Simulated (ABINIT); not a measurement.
# Calculated records

**WS2 (Tungstenite): zone-centre phonons**

Symmetry: P6_3/mmc, No. 194, hexagonal system. Conventional cell: a = 3.125 Å, b = 3.125 Å, c = 12.157 Å, α = 90.00°, β = 90.00°, γ = 120.00°. W has 6 S at 2.39 Å nearest. S has 3 W at 2.39 Å nearest. Farther neighbours and most contacts between anions are not listed.

```
W S
1.0
     3.12503    0.00000    0.00000
    -1.56251    2.70635    0.00000
     0.00000    0.00000   12.15705
W S
2 4
Direct
  0.33333 0.66667 0.25000
  0.66667 0.33333 0.75000
  0.33333 0.66667 0.62159
  0.66667 0.33333 0.12159
  0.33333 0.66667 0.87841
  0.66667 0.33333 0.37841
```

| Item | Value |
| --- | --- |
| method | DFT LDA, scalar-relativistic, plane waves, PseudoDojo norm-conserving pseudopotentials |
| program | ABINIT 10.8.3 |
| settings of one run | cutoff 29 Ha, 9×9×2 k-mesh, nonlocal form spherical harmonics, fixed occupations, q point (0, 0, 0), field response on, tolvrs 1.00e-10 |
| notes | The database entry behind the starting cell differs from later determinations by our own check (an axis about 1.4 % long against later determinations). These are harmonic frequencies at zero temperature: anharmonic shifts and linewidths and thermal expansion are left out. Spin-orbit coupling is left out, which can matter for the heavy elements here. |
| space group after relaxation | P6_3/mmc |
| volume per atom | 17.1 Å³ |
| highest optical zone-centre mode (no LO-TO term) | 441.6 cm⁻¹ |
| lowest optical zone-centre mode | 28.1 cm⁻¹ |
| highest mode moved by the LO-TO term | 439.2 cm⁻¹ |
| mean high-frequency dielectric constant | 11.7 |
| largest Born charge in size (third of the trace) | 0.680 e |
| mean static dielectric constant | 11.8 |
| imaginary optical modes at the zone centre (no q mesh in this session) | none |

At the LDA level the optical modes of WS2 (Tungstenite) at the zone centre (no LO-TO term) run from 28 to 442 cm⁻¹. Along the directions run, the highest mode that the macroscopic field moves lies at 439 cm⁻¹.

Measured cost of this study's runs, whether or not they are used above (ABINIT, LDA, WS2, 6 atoms, cutoff 29 Ha), on shared hosts:

| run | k-mesh | hardware | wall time |
| --- | --- | --- | --- |
| single point | 6×6×2 | 14 MPI ranks of Arm Neoverse V1 | 14 s |
| relax cell and atoms | 9×9×2 | 8 MPI ranks of Arm Neoverse V2 | 53 s |
| single point | 9×9×2 | 8 MPI ranks of Arm Neoverse V2 | 26 s |
| non-self-consistent bands | 9×9×2 | 8 MPI ranks of Arm Neoverse V2 | 47 s |
| zone-centre linear response | 9×9×2 | 8 MPI ranks of Arm Neoverse V2 | 12 min |
| zone-centre analysis | 9×9×2 | 1 thread of Arm Neoverse V2 | 0.53 s |

Each time is that of one step. Some steps read the files of earlier runs, which need not all be listed here.

[Host names and launcher messages were left out of these logs when they were recorded.]

[Logs are printed without paths, hosts, clocks, repeated set-up lines and the standing remarks that a program may print on its own settings, such as how far it seeks lower states.]

[Hosts, paths, dates, database ids (printed as entryN), source tags and the programs' standing remarks are cut or masked in the printed files.]
